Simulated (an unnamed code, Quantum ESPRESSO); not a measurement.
**Equation of state of tetragonal ZrO2**

How stiff is tetragonal ZrO2 under hydrostatic load? Each row relaxes cell and atoms at a set pressure. The symmetry of the cell is held, so distortions that would lower it, which this phase may prefer, aren't tested. The phase is followed to these pressures whether or not it stays the stable one.

Calculated with Quantum ESPRESSO 7.5, PBEsol, GBRV 1.5 ultrasoft potentials, cutoff 680 eV, Fermi–Dirac smearing 0.02 eV, k-mesh 8×8×6, no spin polarisation, no spin-orbit coupling.

Reference cell, relaxed at zero pressure with PBEsol (P4_2/nmc): a = 3.5839 Å, b = 3.5839 Å, c = 5.1760 Å, α = 90.00°, β = 90.00°, γ = 90.00°.

```csv
atom,x,y,z
Zr,0.0000,0.0000,0.0000
Zr,0.5000,0.5000,0.5000
O,0.0000,0.5000,0.2016
O,0.0000,0.5000,0.7016
O,0.5000,0.0000,0.2984
O,0.5000,0.0000,0.7984
```

| V (Å³/atom) | V/V0 | P (GPa) | E − E0 (meV/atom) |
| --- | --- | --- | --- |
| 11.3416 | 1.0236 | −4.012 | 2.9 |
| 10.8058 | 0.9752 | 5.004 | 4.6 |
| 10.5694 | 0.9539 | 10.005 | 16.1 |
| 10.3615 | 0.9351 | 15.002 | 32.6 |
| 9.8529 | 0.8892 | 29.959 | 103.8 |

V0 = 11.0802 Å³ an atom, where the residual pressure P0 is +0.015 GPa. **Question.** Fit the Birch–Murnaghan law and give the pressure and the energy at V = 10.1755 Å³ an atom, a row left out above.

With the Eulerian strain f = ½[(V0/V)^(2/3) − 1] and F = (P − P0)/[3f(1 + 2f)^(5/2)], the third-order law is the line F = B0 + (3/2) B0 (B′ − 4) f.

| f | F (GPa) |
| --- | --- |
| 0.04070 | 201.64 |
| 0.02286 | 195.41 |
| 0.01598 | 192.59 |
| 0.00843 | 189.22 |
| −0.00771 | 180.94 |

A straight line through the 5 rows: the means are 0.01605 for f and 191.96 for F, Σ(Δx)² = 0.001277 and ΣΔxΔy = 0.5448, so the slope is 0.5448/0.001277 = 426.74 and the intercept 191.96 − (426.74)(0.01605) = 185.11.

Hence B0 = 185.1 GPa and B′ = 4 + (426.7)/(1.5 × 185.1) = 5.54. For the withheld volume f = 0.02921, F = 197.58 GPa and P = 19.97 GPa. The run itself gives 20.00 GPa, so the estimate misses by 0.03 GPa; the fitted rows themselves lie up to 0.12 GPa off the law.

Integrating the same law gives E − E0 = (9/2) B0 V0 f²[1 + (B′ − 4) f] + P0(V0 − V), with 1 GPa Å³ = 6.2415 meV: 51.5 meV an atom. The run itself gives 53.2 meV, so the estimate misses by 1.7 meV; the fitted rows themselves lie up to 2.3 meV off the law.

The same fit over all rows at other levels or in other programs gives B0 = 184 GPa with PBEsol (unnamed code) and 185 GPa with PBEsol (Quantum ESPRESSO, PseudoDojo).

Wall times in the study that this comes from, which may hold more runs than are used here (PBEsol, ZrO2, 6 atoms, k-mesh 8×8×6), on shared hosts:

| program | run | cutoff | hardware | runs | wall time |
| --- | --- | --- | --- | --- | --- |
| unnamed code | cell relaxation | 600 eV | 4 threads of Arm Neoverse V1 | 1 | 20 s |
| unnamed code | cell relaxation and bands | 600 eV | 4 threads of Arm Neoverse V1 | 7 | 12 to 29 s each |

[Logs are printed without paths, hosts, clocks, repeated set-up lines and the standing remarks that a program may print on its own settings, such as how far it seeks lower states.]
